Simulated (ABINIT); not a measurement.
# Zero-point renormalisation of the gap of ScF3 by perturbation theory, part 2 of 3

Wanted: Fan–Migdal and Debye–Waller terms at the band edges of ScF3, and their convergence with the wavevector mesh.

ABINIT 10.8.3; DFT LDA, scalar-relativistic, plane waves, PseudoDojo norm-conserving pseudopotentials.

So far. Step 4 (Linear response on the coarse mesh): The ε∞ is isotropic, 2.27. Step 7 (The electron–phonon self-energy, k-mesh 6×6×6, fine …): On the mass shell the zero-point shift moves by +471 meV from the mesh before. The band edge has moved to another point of the mesh, so part of the change comes from another state. The relaxed cell has a = 3.970 Å (conventional setting).

## Step 8: Self-energy, k-mesh 9×9×9, fine mesh 9×9×9

A denser mesh for the sum, with the potentials interpolated from the coarse one.

Input file eph_q9.abi:

```
# electron-phonon self-energy
optdriver 7
eph_task 4
getddb_filepath "merged_DDB"
getdvdb_filepath "merged_DVDB"
getwfk_filepath "nscf9_26o_WFK"
getpot_filepath "gso_POT"
ddb_ngqpt 3 3 3
eph_ngqpt_fine 9 9 9
eph_stern 1
eph_intmeth 1
zcut 0.01 eV
tmesh 0.0 100.0 9
gw_qprange 0
symsigma 1
eph_frohl_ntheta 12
nfreqsp 241
freqspmax 2.4 eV
prtphdos 0
mixprec 1
boxcutmin 1.1
tolwfr 1.0d-14

# basis, mesh and filling
ecut 42.0
ngkpt 9 9 9
nshiftk 1
shiftk 0.0 0.0 0.0
istwfk *1
occopt 1
nband 26
nstep 100
diemac 9.0
prtebands 0
prtgsr 0

# cell and atoms
acell 7.50303207 7.50303207 7.50303207
rprim 
    1.0 0.0 0.0
    0.0 1.0 0.0
    0.0 0.0 1.0
ntypat 2
znucl 21 9
natom 4
typat 1 2 2 2
xred 
    0.0 0.0 0.0
    0.5 0.0 0.0
    0.0 0.5 0.0
    0.0 0.0 0.5
pp_dirpath "./pseudo"
pseudos "Sc.upf, F.upf"
```

Command:

```console
$ OMP_NUM_THREADS=1 mpirun -n 8 abinit eph_q9.abi > eph_q9.log
```

Numbers of over 12 decimals in the logs are rounded to 6 here.

Output:

```text
- input  file    -> eph_q9.abi
- output file    -> eph_q9.abo
- root for input  files -> eph_q9i
- root for output files -> eph_q9o

 Symmetries : space group Pm -3 m (#221); Bravais cP (primitive cubic)
================================================================================
 Values of the parameters that define the memory need of the present run
     intxc =       0    ionmov =       0      iscf =       7    lmnmax =       6
     lnmax =       6     mgfft =      27  mpssoang =       3    mqgrid =    3001
[...]
typat      1  2  2  2
           xangst      0.0000000000E+00  0.0000000000E+00  0.0000000000E+00
[...]
xcart      0.0000000000E+00  0.0000000000E+00  0.0000000000E+00
[...]
xred      0.0000000000E+00  0.0000000000E+00  0.0000000000E+00
[...]
0.0000000000E+00  5.0000000000E-01  0.0000000000E+00
                       0.0000000000E+00  0.0000000000E+00  5.0000000000E-01
             zcut      3.67493222E-04 Hartree
            znucl       21.00000    9.00000

================================================================================
```

It took 61 s on 8 MPI ranks of Arm Neoverse V1, shared host; peak memory 0.16 GiB.

Bands 1 to 16 are filled; E_QP and Z are left blank where the level sits near a pole and the linearised equation fails. Self energy, by row:

| T (K) | k1 | k2 | k3 | band | E_KS (eV) | E_QP (eV) | E_QP - E_KS (eV) | Re Sigma(E_KS) (eV) | Im Sigma(E_KS) (eV) | Z | Fan-Migdal (eV) | Debye-Waller (eV) |
| --- | --- | --- | --- | --- | --- | --- | --- | --- | --- | --- | --- | --- |
| 0 | 0.4444 | 0.4444 | 0.4444 | 16 | -2.215 | - | - | 0.605 | -0.035 | - | -15.95 | 16.56 |
| 0 | 0.4444 | 0.4444 | 0.4444 | 17 | 5.898 | - | - | -0.112 | -0.093 | - | -5.887 | 5.775 |
| 300 | 0.4444 | 0.4444 | 0.4444 | 16 | -2.215 | - | - | 0.743 | -0.084 | - | -137.2 | 137.9 |
| 300 | 0.4444 | 0.4444 | 0.4444 | 17 | 5.898 | - | - | -0.566 | -0.16 | - | -37.06 | 36.5 |
| 600 | 0.4444 | 0.4444 | 0.4444 | 16 | -2.215 | - | - | 1.063 | -0.223 | - | -272.3 | 273.4 |
| 600 | 0.4444 | 0.4444 | 0.4444 | 17 | 5.898 | - | - | -0.996 | -0.263 | - | -72.88 | 71.88 |
| 0 | 0 | 0 | 0 | 14 | -2.75 | - | - | 0.46 | -0.112 | - | -13.08 | 13.54 |
| 0 | 0 | 0 | 0 | 15 | -2.75 | - | - | 0.46 | -0.112 | - | -13.08 | 13.54 |
| 0 | 0 | 0 | 0 | 16 | -2.75 | - | - | 0.46 | -0.112 | - | -13.08 | 13.54 |
| 0 | 0 | 0 | 0 | 17 | 4.201 | - | - | -0.367 | -0.013 | - | -2.507 | 2.14 |
| 0 | 0 | 0 | 0 | 18 | 4.201 | - | - | -0.367 | -0.013 | - | -2.507 | 2.14 |
| 0 | 0 | 0 | 0 | 19 | 4.201 | - | - | -0.367 | -0.013 | - | -2.507 | 2.14 |
| 300 | 0 | 0 | 0 | 14 | -2.75 | - | - | 0.706 | -0.235 | - | -105.2 | 105.9 |
| 300 | 0 | 0 | 0 | 15 | -2.75 | - | - | 0.706 | -0.235 | - | -105.2 | 105.9 |
| 300 | 0 | 0 | 0 | 16 | -2.75 | - | - | 0.706 | -0.235 | - | -105.2 | 105.9 |
| 300 | 0 | 0 | 0 | 17 | 4.201 | - | - | -0.288 | -0.029 | - | -7.927 | 7.639 |
| 300 | 0 | 0 | 0 | 18 | 4.201 | - | - | -0.288 | -0.029 | - | -7.927 | 7.639 |
| 300 | 0 | 0 | 0 | 19 | 4.201 | - | - | -0.288 | -0.029 | - | -7.927 | 7.639 |
| 600 | 0 | 0 | 0 | 14 | -2.75 | - | - | 1.064 | -0.491 | - | -208.4 | 209.5 |
| 600 | 0 | 0 | 0 | 15 | -2.75 | - | - | 1.064 | -0.491 | - | -208.4 | 209.5 |
| 600 | 0 | 0 | 0 | 16 | -2.75 | - | - | 1.064 | -0.491 | - | -208.4 | 209.5 |
| 600 | 0 | 0 | 0 | 17 | 4.201 | - | - | -0.311 | -0.071 | - | -15.04 | 14.73 |
| 600 | 0 | 0 | 0 | 18 | 4.201 | - | - | -0.311 | -0.071 | - | -15.04 | 14.73 |
| 600 | 0 | 0 | 0 | 19 | 4.201 | - | - | -0.311 | -0.071 | - | -15.04 | 14.73 |

Non-adiabatic Allen-Heine-Cardona theory, fixed cell. Shift of the fundamental gap, on the mass shell against temperature:

| temperature (K) | shift of the fundamental gap, on the mass shell (meV) |
| --- | --- |
| 0 | -972 |
| 100 | -955 |
| 200 | -969 |
| 300 | -1031 |
| 400 | -1127 |
| 500 | -1244 |
| 600 | -1374 |
| 700 | -1513 |
| 800 | -1658 |

On the mass shell the zero-point shift moves by +17 meV from the mesh before. The band edge has moved to another point of the mesh, so part of the change comes from another state.

## Step 9: Self-energy, k-mesh 12×12×12, fine mesh 12×12×12

A denser mesh for the sum, with the potentials interpolated from the coarse one.

eph_q12.abi, as its differences from eph_q9.abi of step 8:

```diff
@@ -5,6 +5,6 @@
 getdvdb_filepath "merged_DVDB"
-getwfk_filepath "nscf9_26o_WFK"
+getwfk_filepath "nscf12_26o_WFK"
 getpot_filepath "gso_POT"
 ddb_ngqpt 3 3 3
-eph_ngqpt_fine 9 9 9
+eph_ngqpt_fine 12 12 12
 eph_stern 1
@@ -25,3 +25,3 @@
 ecut 42.0
-ngkpt 9 9 9
+ngkpt 12 12 12
 nshiftk 1
```

Command:

```console
$ OMP_NUM_THREADS=1 mpirun -n 8 abinit eph_q12.abi > eph_q12.log
```

Output:

```text
- input  file    -> eph_q12.abi
- output file    -> eph_q12.abo
- root for input  files -> eph_q12i
- root for output files -> eph_q12o

 Symmetries : space group Pm -3 m (#221); Bravais cP (primitive cubic)
================================================================================
 Values of the parameters that define the memory need of the present run
     intxc =       0    ionmov =       0      iscf =       7    lmnmax =       6
     lnmax =       6     mgfft =      27  mpssoang =       3    mqgrid =    3001
[...]
typat      1  2  2  2
           xangst      0.0000000000E+00  0.0000000000E+00  0.0000000000E+00
[...]
xcart      0.0000000000E+00  0.0000000000E+00  0.0000000000E+00
[...]
xred      0.0000000000E+00  0.0000000000E+00  0.0000000000E+00
[...]
0.0000000000E+00  5.0000000000E-01  0.0000000000E+00
                       0.0000000000E+00  0.0000000000E+00  5.0000000000E-01
             zcut      3.67493222E-04 Hartree
            znucl       21.00000    9.00000

================================================================================
```

Run time: 97 s. Hardware: 8 MPI ranks; peak memory 0.21 GiB; 13 min of CPU time.

Bands 1 to 16 are filled; E_QP and Z are left blank where the level sits near a pole and the linearised equation fails. Self energy, by row:

| T (K) | k1 | k2 | k3 | band | E_KS (eV) | E_QP (eV) | E_QP - E_KS (eV) | Re Sigma(E_KS) (eV) | Im Sigma(E_KS) (eV) | Z | Fan-Migdal (eV) | Debye-Waller (eV) |
| --- | --- | --- | --- | --- | --- | --- | --- | --- | --- | --- | --- | --- |
| 0 | 0.5 | 0.5 | 0.5 | 14 | -2.196 | - | - | 0.562 | -0.029 | - | -15.12 | 15.68 |
| 0 | 0.5 | 0.5 | 0.5 | 15 | -2.196 | - | - | 0.562 | -0.029 | - | -15.12 | 15.68 |
| 0 | 0.5 | 0.5 | 0.5 | 16 | -2.196 | - | - | 0.562 | -0.029 | - | -15.12 | 15.68 |
| 0 | 0.5 | 0.5 | 0.5 | 17 | 5.954 | - | - | -0.052 | -0.327 | - | -5.741 | 5.689 |
| 0 | 0.5 | 0.5 | 0.5 | 18 | 5.954 | - | - | -0.052 | -0.327 | - | -5.741 | 5.689 |
| 0 | 0.5 | 0.5 | 0.5 | 19 | 5.954 | - | - | -0.052 | -0.327 | - | -5.741 | 5.689 |
| 300 | 0.5 | 0.5 | 0.5 | 14 | -2.196 | - | - | 0.731 | -0.098 | - | -90.5 | 91.23 |
| 300 | 0.5 | 0.5 | 0.5 | 15 | -2.196 | - | - | 0.731 | -0.098 | - | -90.5 | 91.23 |
| 300 | 0.5 | 0.5 | 0.5 | 16 | -2.196 | - | - | 0.731 | -0.098 | - | -90.5 | 91.23 |
| 300 | 0.5 | 0.5 | 0.5 | 17 | 5.954 | - | - | -0.339 | -0.366 | - | -27.88 | 27.54 |
| 300 | 0.5 | 0.5 | 0.5 | 18 | 5.954 | - | - | -0.339 | -0.366 | - | -27.88 | 27.54 |
| 300 | 0.5 | 0.5 | 0.5 | 19 | 5.954 | - | - | -0.339 | -0.366 | - | -27.88 | 27.54 |
| 600 | 0.5 | 0.5 | 0.5 | 14 | -2.196 | - | - | 1.041 | -0.252 | - | -179 | 180.1 |
| 600 | 0.5 | 0.5 | 0.5 | 15 | -2.196 | - | - | 1.041 | -0.252 | - | -179 | 180.1 |
| 600 | 0.5 | 0.5 | 0.5 | 16 | -2.196 | - | - | 1.041 | -0.252 | - | -179 | 180.1 |
| 600 | 0.5 | 0.5 | 0.5 | 17 | 5.954 | - | - | -0.603 | -0.47 | - | -54.56 | 53.96 |
| 600 | 0.5 | 0.5 | 0.5 | 18 | 5.954 | - | - | -0.603 | -0.47 | - | -54.56 | 53.96 |
| 600 | 0.5 | 0.5 | 0.5 | 19 | 5.954 | - | - | -0.603 | -0.47 | - | -54.56 | 53.96 |
| 0 | 0 | 0 | 0 | 14 | -2.75 | - | - | 0.494 | -0.231 | - | -12.35 | 12.85 |
| 0 | 0 | 0 | 0 | 15 | -2.75 | - | - | 0.494 | -0.231 | - | -12.35 | 12.85 |
| 0 | 0 | 0 | 0 | 16 | -2.75 | - | - | 0.494 | -0.231 | - | -12.35 | 12.85 |
| 0 | 0 | 0 | 0 | 17 | 4.201 | - | - | -0.357 | -0.015 | - | -2.489 | 2.132 |
| 0 | 0 | 0 | 0 | 18 | 4.201 | - | - | -0.357 | -0.015 | - | -2.489 | 2.132 |
| 0 | 0 | 0 | 0 | 19 | 4.201 | - | - | -0.357 | -0.015 | - | -2.489 | 2.132 |
| 300 | 0 | 0 | 0 | 14 | -2.75 | - | - | 0.645 | -0.414 | - | -70.26 | 70.91 |
| 300 | 0 | 0 | 0 | 15 | -2.75 | - | - | 0.645 | -0.414 | - | -70.26 | 70.91 |
| 300 | 0 | 0 | 0 | 16 | -2.75 | - | - | 0.645 | -0.414 | - | -70.26 | 70.91 |
| 300 | 0 | 0 | 0 | 17 | 4.201 | - | - | -0.304 | -0.042 | - | -7.873 | 7.569 |
| 300 | 0 | 0 | 0 | 18 | 4.201 | - | - | -0.304 | -0.042 | - | -7.873 | 7.569 |
| 300 | 0 | 0 | 0 | 19 | 4.201 | - | - | -0.304 | -0.042 | - | -7.873 | 7.569 |
| 600 | 0 | 0 | 0 | 14 | -2.75 | - | - | 0.887 | -0.828 | - | -138.7 | 139.5 |
| 600 | 0 | 0 | 0 | 15 | -2.75 | - | - | 0.887 | -0.828 | - | -138.7 | 139.5 |
| 600 | 0 | 0 | 0 | 16 | -2.75 | - | - | 0.887 | -0.828 | - | -138.7 | 139.5 |
| 600 | 0 | 0 | 0 | 17 | 4.201 | - | - | -0.275 | -0.14 | - | -14.87 | 14.59 |
| 600 | 0 | 0 | 0 | 18 | 4.201 | - | - | -0.275 | -0.14 | - | -14.87 | 14.59 |
| 600 | 0 | 0 | 0 | 19 | 4.201 | - | - | -0.275 | -0.14 | - | -14.87 | 14.59 |

Non-adiabatic Allen-Heine-Cardona theory, fixed cell. The shift of the fundamental gap, on the mass shell by temperature:

| temperature (K) | shift of the fundamental gap, on the mass shell (meV) |
| --- | --- |
| 0 | -919 |
| 100 | -922 |
| 200 | -964 |
| 300 | -1035 |
| 400 | -1121 |
| 500 | -1217 |
| 600 | -1316 |
| 700 | -1420 |
| 800 | -1525 |

On the mass shell the zero-point shift moves by +53 meV from the mesh before. The band edge has moved to another point of the mesh, so part of the change comes from another state.

## Step 10: Bands for the sum, k-mesh 18×18×18

The geometry of step 5 again, with the k-mesh changed.

Input file nscf18_26.abi:

```
# bands on the mesh of the sum
iscf -2
getden_filepath "gso_DEN"
tolwfr 1.0d-16
nbdbuf 4
prtwf 1

# basis, mesh and filling
ecut 42.0
ngkpt 18 18 18
nshiftk 1
shiftk 0.0 0.0 0.0
istwfk *1
occopt 1
nband 30
nstep 100
diemac 9.0
prtebands 0
prtgsr 0

# cell and atoms
acell 7.50303207 7.50303207 7.50303207
rprim 
    1.0 0.0 0.0
    0.0 1.0 0.0
    0.0 0.0 1.0
ntypat 2
znucl 21 9
natom 4
typat 1 2 2 2
xred 
    0.0 0.0 0.0
    0.5 0.0 0.0
    0.0 0.5 0.0
    0.0 0.0 0.5
pp_dirpath "./pseudo"
pseudos "Sc.upf, F.upf"
```

The mesh is denser.

Command:

```console
$ OMP_NUM_THREADS=1 mpirun -n 8 abinit nscf18_26.abi > nscf18_26.log
```

Output:

```text
- input  file    -> nscf18_26.abi
- output file    -> nscf18_26.abo
- root for input  files -> nscf18_26i
- root for output files -> nscf18_26o

 Symmetries : space group Pm -3 m (#221); Bravais cP (primitive cubic)
================================================================================
 Values of the parameters that define the memory need of the present run
     intxc =       0    ionmov =       0      iscf =      -2    lmnmax =       6
     lnmax =       6     mgfft =      45  mpssoang =       3    mqgrid =    3001
[...]
[...]
                       outvars : Printing only first  50 k-points.
           xangst      0.0000000000E+00  0.0000000000E+00  0.0000000000E+00
[...]
xcart      0.0000000000E+00  0.0000000000E+00  0.0000000000E+00
[...]
xred      0.0000000000E+00  0.0000000000E+00  0.0000000000E+00
[...]
0.0000000000E+00  5.0000000000E-01  0.0000000000E+00
                       0.0000000000E+00  0.0000000000E+00  5.0000000000E-01
            znucl       21.00000    9.00000

================================================================================
```

It took 2.1 min on 8 MPI ranks; peak memory 0.14 GiB; 17 min of CPU time.

This step gave:

```yaml
gap_on_the_mesh_of_this_run: 6.397 eV
```

Against step 5 (now k-mesh 18×18×18), the gap on the mesh of this run goes from 6.56 eV to 6.40 eV.

## Step 11: Self-energy, k-mesh 18×18×18, fine mesh 18×18×18

A denser mesh for the sum, with the potentials interpolated from the coarse one.

eph_q18.abi, as its differences from eph_q12.abi of step 9:

```diff
@@ -5,6 +5,6 @@
 getdvdb_filepath "merged_DVDB"
-getwfk_filepath "nscf12_26o_WFK"
+getwfk_filepath "nscf18_26o_WFK"
 getpot_filepath "gso_POT"
 ddb_ngqpt 3 3 3
-eph_ngqpt_fine 12 12 12
+eph_ngqpt_fine 18 18 18
 eph_stern 1
@@ -25,3 +25,3 @@
 ecut 42.0
-ngkpt 12 12 12
+ngkpt 18 18 18
 nshiftk 1
```

Command:

```console
$ OMP_NUM_THREADS=1 mpirun -n 8 abinit eph_q18.abi > eph_q18.log
```

Output:

```text
- input  file    -> eph_q18.abi
- output file    -> eph_q18.abo
- root for input  files -> eph_q18i
- root for output files -> eph_q18o

 Symmetries : space group Pm -3 m (#221); Bravais cP (primitive cubic)
================================================================================
 Values of the parameters that define the memory need of the present run
     intxc =       0    ionmov =       0      iscf =       7    lmnmax =       6
     lnmax =       6     mgfft =      27  mpssoang =       3    mqgrid =    3001
[...]
typat      1  2  2  2
           xangst      0.0000000000E+00  0.0000000000E+00  0.0000000000E+00
[...]
xcart      0.0000000000E+00  0.0000000000E+00  0.0000000000E+00
[...]
xred      0.0000000000E+00  0.0000000000E+00  0.0000000000E+00
[...]
0.0000000000E+00  5.0000000000E-01  0.0000000000E+00
                       0.0000000000E+00  0.0000000000E+00  5.0000000000E-01
             zcut      3.67493222E-04 Hartree
            znucl       21.00000    9.00000

================================================================================
```

Elapsed: 4.2 min, on 8 MPI ranks; peak memory 0.37 GiB.

Bands 1 to 16 are filled; E_QP and Z are left blank where the level sits near a pole and the linearised equation fails. Self energy, by row:

| T (K) | k1 | k2 | k3 | band | E_KS (eV) | E_QP (eV) | E_QP - E_KS (eV) | Re Sigma(E_KS) (eV) | Im Sigma(E_KS) (eV) | Z | Fan-Migdal (eV) | Debye-Waller (eV) |
| --- | --- | --- | --- | --- | --- | --- | --- | --- | --- | --- | --- | --- |
| 0 | 0.5 | 0.5 | 0.5 | 14 | -2.196 | - | - | 0.563 | -0.034 | - | -15.2 | 15.77 |
| 0 | 0.5 | 0.5 | 0.5 | 15 | -2.196 | - | - | 0.563 | -0.034 | - | -15.2 | 15.77 |
| 0 | 0.5 | 0.5 | 0.5 | 16 | -2.196 | - | - | 0.563 | -0.034 | - | -15.2 | 15.77 |
| 0 | 0.5 | 0.5 | 0.5 | 17 | 5.954 | - | - | 0.048 | -0.388 | - | -5.654 | 5.702 |
| 0 | 0.5 | 0.5 | 0.5 | 18 | 5.954 | - | - | 0.048 | -0.388 | - | -5.654 | 5.702 |
| 0 | 0.5 | 0.5 | 0.5 | 19 | 5.954 | - | - | 0.048 | -0.388 | - | -5.654 | 5.702 |
| 300 | 0.5 | 0.5 | 0.5 | 14 | -2.196 | - | - | 0.714 | -0.102 | - | -103.8 | 104.5 |
| 300 | 0.5 | 0.5 | 0.5 | 15 | -2.196 | - | - | 0.714 | -0.102 | - | -103.8 | 104.5 |
| 300 | 0.5 | 0.5 | 0.5 | 16 | -2.196 | - | - | 0.714 | -0.102 | - | -103.8 | 104.5 |
| 300 | 0.5 | 0.5 | 0.5 | 17 | 5.954 | - | - | -0.322 | -0.449 | - | -30.54 | 30.22 |
| 300 | 0.5 | 0.5 | 0.5 | 18 | 5.954 | - | - | -0.322 | -0.449 | - | -30.54 | 30.22 |
| 300 | 0.5 | 0.5 | 0.5 | 19 | 5.954 | - | - | -0.322 | -0.449 | - | -30.54 | 30.22 |
| 600 | 0.5 | 0.5 | 0.5 | 14 | -2.196 | - | - | 0.991 | -0.269 | - | -205.6 | 206.6 |
| 600 | 0.5 | 0.5 | 0.5 | 15 | -2.196 | - | - | 0.991 | -0.269 | - | -205.6 | 206.6 |
| 600 | 0.5 | 0.5 | 0.5 | 16 | -2.196 | - | - | 0.991 | -0.269 | - | -205.6 | 206.6 |
| 600 | 0.5 | 0.5 | 0.5 | 17 | 5.954 | - | - | -0.655 | -0.596 | - | -59.96 | 59.31 |
| 600 | 0.5 | 0.5 | 0.5 | 18 | 5.954 | - | - | -0.655 | -0.596 | - | -59.96 | 59.31 |
| 600 | 0.5 | 0.5 | 0.5 | 19 | 5.954 | - | - | -0.655 | -0.596 | - | -59.96 | 59.31 |
| 0 | 0 | 0 | 0 | 14 | -2.75 | - | - | 0.489 | -0.193 | - | -12.42 | 12.91 |
| 0 | 0 | 0 | 0 | 15 | -2.75 | - | - | 0.489 | -0.193 | - | -12.42 | 12.91 |
| 0 | 0 | 0 | 0 | 16 | -2.75 | - | - | 0.489 | -0.193 | - | -12.42 | 12.91 |
| 0 | 0 | 0 | 0 | 17 | 4.201 | - | - | -0.353 | -0.019 | - | -2.481 | 2.128 |
| 0 | 0 | 0 | 0 | 18 | 4.201 | - | - | -0.353 | -0.019 | - | -2.481 | 2.128 |
| 0 | 0 | 0 | 0 | 19 | 4.201 | - | - | -0.353 | -0.019 | - | -2.481 | 2.128 |
| 300 | 0 | 0 | 0 | 14 | -2.75 | - | - | 0.681 | -0.371 | - | -80.06 | 80.75 |
| 300 | 0 | 0 | 0 | 15 | -2.75 | - | - | 0.681 | -0.371 | - | -80.06 | 80.75 |
| 300 | 0 | 0 | 0 | 16 | -2.75 | - | - | 0.681 | -0.371 | - | -80.06 | 80.75 |
| 300 | 0 | 0 | 0 | 17 | 4.201 | 3.924 | -0.277 | -0.298 | -0.067 | 0.931 | -7.804 | 7.507 |
| 300 | 0 | 0 | 0 | 18 | 4.201 | 3.924 | -0.277 | -0.298 | -0.067 | 0.931 | -7.804 | 7.507 |
| 300 | 0 | 0 | 0 | 19 | 4.201 | 3.924 | -0.277 | -0.298 | -0.067 | 0.931 | -7.804 | 7.507 |
| 600 | 0 | 0 | 0 | 14 | -2.75 | - | - | 0.973 | -0.741 | - | -158.2 | 159.2 |
| 600 | 0 | 0 | 0 | 15 | -2.75 | - | - | 0.973 | -0.741 | - | -158.2 | 159.2 |
| 600 | 0 | 0 | 0 | 16 | -2.75 | - | - | 0.973 | -0.741 | - | -158.2 | 159.2 |
| 600 | 0 | 0 | 0 | 17 | 4.201 | - | - | -0.287 | -0.181 | - | -14.75 | 14.47 |
| 600 | 0 | 0 | 0 | 18 | 4.201 | - | - | -0.287 | -0.181 | - | -14.75 | 14.47 |
| 600 | 0 | 0 | 0 | 19 | 4.201 | - | - | -0.287 | -0.181 | - | -14.75 | 14.47 |

Non-adiabatic Allen-Heine-Cardona theory, fixed cell. The shift of the fundamental gap, on the mass shell by temperature:

| temperature (K) | shift of the fundamental gap, on the mass shell (meV) |
| --- | --- |
| 0 | -916 |
| 100 | -914 |
| 200 | -948 |
| 300 | -1012 |
| 400 | -1092 |
| 500 | -1182 |
| 600 | -1278 |
| 700 | -1377 |
| 800 | -1478 |

On the mass shell the zero-point shift moves by +3 meV from the mesh before.

(Continued in part 3 of 3.)

[Launcher and loader lines and one remark on files are left out of these logs.]

[Logs are printed without paths, hosts, clocks, repeated set-up lines and the standing remarks that a program may print on its own settings, such as how far it seeks lower states.]

[Hosts, paths, dates, database ids (printed as entryN), source tags and the programs' standing remarks are cut or masked in the printed files.]
